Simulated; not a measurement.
## Co2CuS4 (Carrollite): which magnetic order is lowest

A self-consistent run ends on one state, which hangs on the start. Several orders of Co2CuS4 (Carrollite) are therefore started and their energies compared.

Main program and level: unnamed code; PBE with U = 3.5 eV on Co d and U = 6 eV on Cu d; plane-wave spin-polarised DFT, collinear, default PAW files, self-consistent single point.

## Step 1: The starting structure

Symmetry: Fd-3m, No. 227, cubic system. Conventional cell: a = 9.464 Å, b = 9.464 Å, c = 9.464 Å, α = 90.00°, β = 90.00°, γ = 90.00°. Co has 6 S at 2.30 Å nearest. Nearest to Cu lie 4 S at 2.16 Å. S has 1 Cu at 2.16 Å and 3 Co at 2.30 Å nearest. Farther neighbours and most contacts between anions are not listed.

Coordinates:

```cif
data_structure
_symmetry_space_group_name_H-M 'Fd-3m:1'
_symmetry_Int_Tables_number 227
_cell_length_a 9.4640
_cell_length_b 9.4640
_cell_length_c 9.4640
_cell_angle_alpha 90.000
_cell_angle_beta 90.000
_cell_angle_gamma 90.000
_cell_volume 847.66
loop_
_atom_site_label
_atom_site_type_symbol
_atom_site_symmetry_multiplicity
_atom_site_Wyckoff_symbol
_atom_site_fract_x
_atom_site_fract_y
_atom_site_fract_z
_atom_site_occupancy
Co1 Co 16 d 0.12500 0.62500 0.12500 1
Cu1 Cu 8 a 0.25000 0.25000 0.25000 1
S1 S 32 e 0.38200 0.38200 0.38200 1
```

## Step 2: Start 1: ferro ++++++

A self-consistent run from these starting moments shows which magnetic state they lead to.

All moments start parallel, the simplest order.

Input file input.yaml:

```yaml
crystal:
  lattice:
    - [0.0, 4.732, 4.732]
    - [4.732, 0.0, 4.732]
    - [4.732, 4.732, 0.0]
  atoms:
    - { symbol: Co, position: [0.125, 0.125, 0.125], spin: 3.0 }
    - { symbol: Co, position: [0.625, 0.125, 0.125], spin: 3.0 }
    - { symbol: Co, position: [0.125, 0.125, 0.625], spin: 3.0 }
    - { symbol: Co, position: [0.125, 0.625, 0.125], spin: 3.0 }
    - { symbol: Cu, position: [0.75, 0.75, 0.75], spin: 1.0 }
    - { symbol: Cu, position: [0.5, 0.5, 0.5], spin: 1.0 }
    - { symbol: S, position: [0.882, 0.882, 0.882] }
    - { symbol: S, position: [0.896, 0.368, 0.368] }
    - { symbol: S, position: [0.882, 0.882, 0.354] }
    - { symbol: S, position: [0.368, 0.896, 0.368] }
    - { symbol: S, position: [0.354, 0.882, 0.882] }
    - { symbol: S, position: [0.368, 0.368, 0.368] }
    - { symbol: S, position: [0.882, 0.354, 0.882] }
    - { symbol: S, position: [0.368, 0.368, 0.896] }
magnetization:
  spin_polarized: true
kpoints:
  mp_grid: { grid: [4, 4, 4] }
hamiltonian:
  xc: pbe
  hubbard:
    sites:
      - { species: Co, l: d, u_eff: 3.5 }
      - { species: Cu, l: d, u_eff: 6.0 }
scf:
  occupations: { method: fermi_dirac, width: 0.1 }
checkpoint:
  write: ground.run
  compress: false
  write_wavefunctions: false
  write_every: 100000
output:
  write_density: true
  write_potential: true
  elf: true
  volumetric_format: npy
```

The run is started by

```console
dft run input.yaml --threads 4 --pin off --max-ram 15360MiB --backend cpu --events-out ev --progress --plain --runs-dir out
```

Numbers of over 12 decimals in the logs are rounded to 6 here.

Log:

```text
Co: projections on atomic orbitals take those of the free atom [Ne] 3s2 3p6 3d7 4s2, of charge +0.00 (hamiltonian.pseudopotentials.projection_atoms); the dataset's partial waves leave at most 1.4e-6 of an orbital's norm unspanned inside its sphere
Cu: projections on atomic orbitals take those of the free atom [Ne] 3s2 3p6 3d10 4s1, of charge +0.00 (hamiltonian.pseudopotentials.projection_atoms); the dataset's partial waves leave at most 2.0e-6 of an orbital's norm unspanned inside its sphere
S: projections on atomic orbitals take those of the free atom [Ne] 3s2 3p4, of charge +0.00 (hamiltonian.pseudopotentials.projection_atoms); the dataset's partial waves leave at most 1.6e-7 of an orbital's norm unspanned inside its sphere
Engine: dft, aarch64-unknown-linux-gnu
Pseudopotentials: kind: paw
Pseudopotential: Co, paw, valence charge 17, recommended cutoff 420 eV (normal), Co.paw
Pseudopotential: Cu, paw, valence charge 19, recommended cutoff 420 eV (normal), Cu.paw
Pseudopotential: S, paw, valence charge 6, recommended cutoff 420 eV (normal), S.paw
Functional definition: PBE
  parameter kappa = 0.804
  parameter beta = 0.066725
  exchange = pbe_x(kappa = kappa, mu = beta*pi^2/3)
  correlation = pbe_c(beta = beta)
Crystal: 14 atoms, lattice volume = 211.916 Å³
Basis set: ecut = 420 eV, 4111 PW (Γ)
Bands: 101, of which v1, the nominal top of the filled ones, is band 77 counted from 1 (76 counted from 0)
Symmetry: 48 space group operations
Space group: Fd-3m (ITA 227), of the structure as read, at distance tolerance 6.0e-5 Å
Magnetic group: BNS 227.128 (UNI 1630), of the structure as read, at distance tolerance 6.0e-5 Å
k-points: 8 of 64
Non-local potential: Co, projectors of the file, l = 0: 3, l = 1: 2, l = 2: 3, l = 3: 1
Non-local potential: Cu, projectors of the file, l = 0: 3, l = 1: 2, l = 2: 3, l = 3: 1
Non-local potential: S, projectors of the file, l = 0: 2, l = 1: 2, l = 2: 2
PAW form: soft (Blöchl's): semilocal exchange-correlation on the pseudo side does not see the compensation charge
PAW one-centre angular grid: Co, 590 points (default); XC on 64 Gauss nodes
PAW one-centre angular grid: Cu, 590 points (default); XC on 64 Gauss nodes
PAW one-centre angular grid: S, 110 points (default); XC on 64 Gauss nodes
Initial density: superposition of atomic densities (chi_scale 0.1, normalization cell, long waves kept (reshape's long-wave potential 0.01 eV rms))
Starting moments: Σ|m| = 14 μB on 6 of 14 sites
Initial wavefunctions: pseudopotential atomic-orbital guess
Functional: x = pbe(κ = 0.804, μ = 0.219515), c = pbe(β = 0.066725)
SCF iter   1: F=—  HF=-40965.717607 eV  |F-HF|=—  |Δ(HF+E_count)|=         —  Δρ=1.89e-1 (↑1.19e-1 ↓1.89e-1)  dr2=1.42e2  dr2_m=1.80e1  M=6.061 μB ∫|m|=6.545 μB  β_m=0.30  ethr=3.10e-3  ⟨swp⟩=5.5  Hψ=6063  notcnv=0  defer=75
preconditioner: auto → Kerker (q_TF=auto, 2.587 Å⁻¹)  [metal: Δε(μ)=0.030 eV  Ē_g=10.052 eV  σ=0.100 eV  W_gap=0.07  n_scr=58 (ndim 8)  ℏωp=26.3 eV  f_vac=0.000  D(μ)=11.55/eV (n_scr^D=112)]
spin=Collinear: Kerker preconditioning applied to the charge; magnetization (m = ρ↑ − ρ↓) channel mixes plain (no charge-response kernel on spin).
SCF iter   2: F=—  HF=-40967.471718 eV  |F-HF|=—  |Δ(HF+E_count)|=    1.75e0  Δρ=1.25e-1 (↑6.92e-2 ↓1.25e-1)  dr2=4.15e1  dr2_m=3.58e0  M=9.944 μB ∫|m|=10.297 μB  β_m=0.30  ethr=3.10e-3  ⟨swp⟩=3.9  Hψ=4338  notcnv=0  defer=155
SCF iter   3: F=—  HF=-40962.189918 eV  |F-HF|=—  |Δ(HF+E_count)|=    5.28e0  Δρ=7.68e-2 (↑4.65e-2 ↓7.68e-2)  dr2=6.32e0  dr2_m=6.85e0  M=5.198 μB ∫|m|=6.949 μB  β_m=0.30  ethr=3.10e-3  ⟨swp⟩=3.0  Hψ=3448  notcnv=0  defer=154
SCF iter   4: F=—  HF=-40962.889616 eV  |F-HF|=—  |Δ(HF+E_count)|=   7.00e-1  Δρ=6.26e-2 (↑4.96e-2 ↓6.26e-2)  dr2=4.86e0  dr2_m=5.57e0  M=4.109 μB ∫|m|=6.540 μB  β_m=0.30  ethr=3.10e-3  ⟨swp⟩=2.1  Hψ=2540  notcnv=0  defer=157
SCF iter   5: F=—  HF=-40966.027374 eV  |F-HF|=—  |Δ(HF+E_count)|=    3.14e0  Δρ=7.18e-2 (↑5.89e-2 ↓7.18e-2)  dr2=3.26e1  dr2_m=6.60e-1  M=7.218 μB ∫|m|=8.772 μB  β_m=0.30  ethr=3.10e-3  ⟨swp⟩=3.2  Hψ=3081  notcnv=0  defer=157
SCF iter   6: F=—  HF=-40963.327765 eV  |F-HF|=—  |Δ(HF+E_count)|=    2.70e0  Δρ=3.87e-2 (↑3.87e-2 ↓3.55e-2)  dr2=1.41e-1  dr2_m=2.65e0  M=3.985 μB ∫|m|=6.852 μB  β_m=0.30  ethr=3.10e-3  ⟨swp⟩=2.9  Hψ=2781  notcnv=0  defer=162
SCF iter   7: F=—  HF=-40963.857971 eV  |F-HF|=—  |Δ(HF+E_count)|=   5.30e-1  Δρ=3.88e-2 (↑3.62e-2 ↓3.88e-2)  dr2=2.24e-1  dr2_m=2.66e0  M=3.087 μB ∫|m|=6.483 μB  β_m=0.30  ethr=9.16e-5  ⟨swp⟩=2.0  Hψ=3181  notcnv=0  defer=178
SCF iter   8: F=—  HF=-40964.318043 eV  |F-HF|=—  |Δ(HF+E_count)|=   4.60e-1  Δρ=3.91e-2 (↑3.91e-2 ↓3.43e-2)  dr2=7.64e-2  dr2_m=2.61e0  M=2.321 μB ∫|m|=6.074 μB  β_m=0.30  ethr=9.16e-5  ⟨swp⟩=2.0  Hψ=2450  notcnv=0  defer=178
SCF iter   9: F=—  HF=-40964.815760 eV  |F-HF|=—  |Δ(HF+E_count)|=   4.98e-1  Δρ=4.53e-2 (↑3.03e-2 ↓4.53e-2)  dr2=6.92e-1  dr2_m=2.72e0  M=1.498 μB ∫|m|=5.548 μB  β_m=0.30  ethr=4.96e-5  ⟨swp⟩=2.0  Hψ=2504  notcnv=0  defer=178
SCF iter  10: F=—  HF=-40965.196378 eV  |F-HF|=—  |Δ(HF+E_count)|=   3.81e-1  Δρ=3.87e-2 (↑2.88e-2 ↓3.87e-2)  dr2=3.26e-1  dr2_m=2.19e0  M=1.059 μB ∫|m|=5.193 μB  β_m=0.30  ethr=4.96e-5  ⟨swp⟩=1.5  Hψ=2107  notcnv=0  defer=178
[...]
spin-set hold released at iteration 12 (site moments contracting): the magnetisation degrees of freedom join the quasi-Newton model from the next iteration; the mixer history was flushed
[...]
SCF 1 converged in 27 iterations: F = -40966.408784 eV  dr2 = 4.80e-8
  greatest PAW one-centre occupation: 1.000 electrons in one spin orbital (limit 2), on the Co atom at site 2 (counted from 0), in its partial waves of l = 1
Symmetry: 1 space group operations
k-points: 36 of 64 (time reversal used)
[...]
preconditioner: auto → Kerker (q_TF=auto, 2.587 Å⁻¹)  [metal: Δε(μ)=0.057 eV  Ē_g=10.041 eV  σ=0.100 eV  W_gap=0.14  n_scr=58 (ndim 8)  ℏωp=26.3 eV  f_vac=0.000  D(μ)=11.33/eV (n_scr^D=112)]
spin=Collinear: Kerker preconditioning applied to the charge; magnetization (m = ρ↑ − ρ↓) channel mixes plain (no charge-response kernel on spin).
[...]
SCF iter  11: F=—  HF=-40966.253004 eV  |F-HF|=—  |Δ(HF+E_count)|=   8.25e-2  Δρ=1.44e-2 (↑8.02e-3 ↓1.44e-2)  dr2=1.95e-1  dr2_m=2.16e-1  M=-0.015 μB ∫|m|=2.883 μB  β_m=0.12  ethr=1.37e-4  ⟨swp⟩=2.1  Hψ=14226  notcnv=0  defer=735
SCF iter  12: F=—  HF=-40966.288187 eV  |F-HF|=—  |Δ(HF+E_count)|=   3.52e-2  Δρ=8.80e-3 (↑8.80e-3 ↓6.82e-3)  dr2=1.16e-2  dr2_m=1.15e-1  M=-0.080 μB ∫|m|=2.563 μB  β_m=0.27  ethr=1.26e-4  ⟨swp⟩=2.0  Hψ=7892  notcnv=0  defer=723
SCF iter  13: F=—  HF=-40966.364971 eV  |F-HF|=—  |Δ(HF+E_count)|=   7.68e-2  Δρ=4.51e-3 (↑4.51e-3 ↓3.88e-3)  dr2=8.92e-2  dr2_m=9.80e-3  M=-0.180 μB ∫|m|=1.740 μB  β_m=0.31  ethr=7.50e-6  ⟨swp⟩=2.0  Hψ=12749  notcnv=0  defer=723
SCF iter  14: F=—  HF=-40966.373663 eV  |F-HF|=—  |Δ(HF+E_count)|=   8.69e-3  Δρ=2.11e-3 (↑1.65e-3 ↓2.11e-3)  dr2=1.12e-2  dr2_m=4.33e-3  M=-0.171 μB ∫|m|=1.417 μB  β_m=0.65  ethr=7.50e-6  ⟨swp⟩=2.0  Hψ=13813  notcnv=0  defer=705
SCF iter  15: F=—  HF=-40966.393697 eV  |F-HF|=—  |Δ(HF+E_count)|=   2.00e-2  Δρ=3.17e-3 (↑2.59e-3 ↓3.17e-3)  dr2=4.73e-2  dr2_m=2.56e-3  M=-0.125 μB ∫|m|=1.064 μB  β_m=0.60  ethr=7.26e-6  ⟨swp⟩=2.0  Hψ=12451  notcnv=0  defer=705  recentre
SCF iter  16: F=—  HF=-40966.402285 eV  |F-HF|=—  |Δ(HF+E_count)|=   8.59e-3  Δρ=2.79e-3 (↑2.27e-3 ↓2.79e-3)  dr2=3.62e-2  dr2_m=1.06e-3  M=-0.093 μB ∫|m|=0.725 μB  β_m=0.50  ethr=7.26e-6  ⟨swp⟩=2.0  Hψ=12693  notcnv=0  defer=705
SCF iter  17: F=—  HF=-40966.406593 eV  |F-HF|=—  |Δ(HF+E_count)|=   4.31e-3  Δρ=1.56e-3 (↑1.37e-3 ↓1.56e-3)  dr2=1.11e-2  dr2_m=4.68e-4  M=-0.056 μB ∫|m|=0.429 μB  β_m=0.52  ethr=7.26e-6  ⟨swp⟩=2.0  Hψ=12370  notcnv=0  defer=705
SCF iter  18: F=—  HF=-40966.407757 eV  |F-HF|=—  |Δ(HF+E_count)|=   1.16e-3  Δρ=8.21e-4 (↑7.94e-4 ↓8.21e-4)  dr2=4.10e-3  dr2_m=1.66e-4  M=-0.036 μB ∫|m|=0.259 μB  β_m=0.76  ethr=7.19e-6  ⟨swp⟩=2.2  Hψ=9507  notcnv=0  defer=705
SCF iter  19: F=—  HF=-40966.408818 eV  |F-HF|=—  |Δ(HF+E_count)|=   1.06e-3  Δρ=7.22e-4 (↑7.22e-4 ↓5.45e-4)  dr2=2.67e-3  dr2_m=3.22e-5  M=-0.010 μB ∫|m|=0.090 μB  β_m=0.66  ethr=2.66e-6  ⟨swp⟩=2.0  Hψ=8781  notcnv=0  defer=705
SCF iter  20: F=—  HF=-40966.408772 eV  |F-HF|=—  |Δ(HF+E_count)|=   4.61e-5  Δρ=4.69e-4 (↑4.34e-4 ↓4.69e-4)  dr2=1.29e-3  dr2_m=2.00e-5  M=-0.009 μB ∫|m|=0.070 μB  β_m=0.52  ethr=1.73e-6  ⟨swp⟩=2.0  Hψ=8474  notcnv=0  defer=705
an SCF from ferromagnetic starting moments (3.00, 3.00, 3.00, 3.00, 1.00, 1.00, 0.00, 0.00, 0.00, 0.00, 0.00, 0.00, 0.00, 0.00 Bohr magnetons, atom by atom) was given up at its iteration 20, 0.01 meV above the state that the run had reached, since its moments had collapsed: that state stands; the SCF set out from the atoms and, under a Hubbard term, can stand on another filling of the shells than the run's state, so that by this SCF it is not known whether that order lies lower
WARN: the starting moments were not kept: the SCF closed with an absolute magnetisation of 1.2e-4 μB, where they sum to 14 μB in size (6 sites). That is at most 0.1 of that sum. Measured as dr2_m measures the in/out step, that magnetisation stands 1.8e-9 eV from none, at or under the dr2_threshold of 1.0e-7 eV: it is no larger than a step whose dr2_m would equal this threshold. The system may hold no moment; this SCF [...]
SCF converged after 27 iterations
Magnetization: 0.0000 μB (77.0000 up, 77.0000 down)
Absolute magnetization: 0.0001 μB (∫|ρ↑−ρ↓|, with the PAW one-centre terms)
Spin contamination: 0.0000 ħ² per cell (⟨S²⟩ above its minimum at these occupations)
Per-site moments (μB) at R_I (Å): [(-1.259735508632843e-5, 0.949435), (-1.259735508633401e-5, 0.949435), (-1.2597355086436891e-5, 0.949435), (-1.2597355086352476e-5, 0.949435), (2.7109420625307492e-6, 0.892551), (2.7109420616749296e-6, 0.892551), (5.471495795100726e-6, 0.892551), (5.471495795415277e-6, 0.892551), (5.471495795006494e-6, 0.892551), (5.471495795422281e-6, 0.892551), (5.4714957950176184e-6, 0.892551), (5.471495795275407e-6, 0.892551), (5.471495794949559e-6, 0.892551), (5.4714957955795435e-6, 0.892551)]
Free energy (F): -40966.408784 eV
Harris-Foulkes:  -40966.408784 eV  (|F-HF|=4.30e-8)
Internal energy: -40966.226902 eV  (E = F + TS)
E sigma→0 (E₀):  -40966.317843 eV
Entropy (-TS):   -0.181882 eV (-12.992 meV/atom)
Fermi energy:    10.021165 eV
--- Per-component energies (eV) ---
  E_band       = -2362.354752
  E_kinetic    = 3273.037885
  E_local      = -27517.977249  (includes V_loc(G=0)·N_el)
  E_nonlocal   = 2841.995490
  E_hartree    = 11898.147504
  E_xc         = -1591.265664
  E_vxc        = -1751.132936  (∫ρ·V_xc dr)
  E_hubbard    = 9.670265  (on-site DFT+U / exact-exchange correction)
  E_vhub       = -93.648047  (the Hubbard potential's part of the band-sum identity)
  E_paw        = -14197.112372  (= ΣΔE_a)
  E_vpaw       = -2910.905862  (= ΣTr[D̂ρ^β])
  E_aug_tail   = 0.000860  (compensation charges beyond the density's cutoff)
  E_ewald      = -15682.723622
  E_smearing   = -0.181882  (= −TS)
  E_closure    = -0.000000  (closes the sum)
  Σ components = -40966.408784   (vs F -40966.408784, Δ=0.00e0)
--- Band table (eV; the first three rows and the last of 16) ---
  k-point 0 ↑: bands = [... 73 lower, 8.5639, 8.5639, 10.6034, 10.6034, 10.6034, 12.4042, 12.4042, 12.4042, ... 20 higher]
  k-point 1 ↑: bands = [... 73 lower, 8.7997, 8.7997, 9.8238, 10.4252, 10.4252, 11.9683, 11.9795, 11.9795, ... 20 higher]
  k-point 2 ↑: bands = [... 73 lower, 9.1719, 9.4181, 9.4181, 9.8987, 9.8987, 11.5194, 11.7021, 11.7021, ... 20 higher]
  k-point 7 ↓: bands = [... 73 lower, 8.9174, 9.4452, 9.4452, 9.7320, 9.7320, 11.2276, 11.2276, 11.5904, ... 20 higher]
Occupation matrices written to <dir>
```

Wall time 96 s (4 threads of Arm Neoverse V2, shared host); peak memory 1.6 GiB; 6.2 min of CPU time.

Reading the cycles: dr2 is the Hartree energy of the density residual (eV), the measure of convergence; HF is the Harris–Foulkes estimate of the energy, which meets the free energy F at convergence.

The site moment vanishes on all atoms.

The run ends non-magnetic by the rule used here (no moment over 0.15 μB; the largest is 0.000).

Valence density in the ac plane at fractional y = 0.354, with atoms of S within 0.2 Å of it. It is the smooth field of the valence electrons, not physical close to the nuclei.

Values in e/Å³, 10 rows by 16 columns, each cell a mean:
```
0.4 0.2 0.2 0.5 1.0 0.7 0.7 1.0 0.5 0.2 0.2 0.5 1.0 0.9 0.8 0.9
0.8 0.3 0.1 0.2 0.5 0.9 0.9 1.1 0.7 0.3 0.1 0.2 0.5 0.9 0.7 1.0
0.6 0.3 0.1 0.1 0.1 0.3 0.6 0.7 0.5 0.2 0.1 0.1 0.1 0.3 0.6 0.8
0.2 0.2 0.1 0.1 0.1 0.1 0.2 0.4 0.5 0.3 0.2 0.1 0.1 0.1 0.2 0.2
0.2 0.2 0.2 0.4 0.6 0.6 0.4 0.4 0.8 0.8 0.4 0.4 0.5 0.6 0.5 0.3
0.5 0.2 0.2 0.6 1.0 0.9 0.9 0.9 0.5 0.4 0.3 0.4 0.9 1.0 0.8 0.9
0.9 0.4 0.2 0.3 0.7 0.8 0.6 1.1 0.7 0.2 0.1 0.2 0.5 0.9 0.7 0.8
0.7 0.4 0.2 0.1 0.2 0.4 0.7 0.8 0.6 0.2 0.1 0.1 0.1 0.3 0.6 0.8
0.3 0.2 0.2 0.2 0.2 0.2 0.2 0.3 0.3 0.2 0.1 0.1 0.1 0.1 0.2 0.2
0.2 0.2 0.3 0.5 0.7 0.8 0.6 0.3 0.2 0.2 0.2 0.4 0.6 0.6 0.5 0.3
```
Columns run along a (6.7 Å), rows up along c (6.7 Å). Atoms in or near the plane, at fractional coordinates: S at (0.90, 0.37), S at (0.37, 0.37), S at (0.88, 0.88), S at (0.37, 0.90).

(Part 1 of 2 ends here.)

[Logs and program files are shortened in this print: banners, set-up blocks, solver, clock and traceback lines can be left out without a mark of their own.]

[Logs are printed without paths, hosts, clocks, repeated set-up lines and the standing remarks that a program may print on its own settings, such as how far it seeks lower states.]

[Hosts, paths, dates, database ids (printed as entryN), source tags and the programs' standing remarks are cut or masked in the printed files.]

[Where a cell is said to come from a database of computed structures, the database is the Materials Project.]
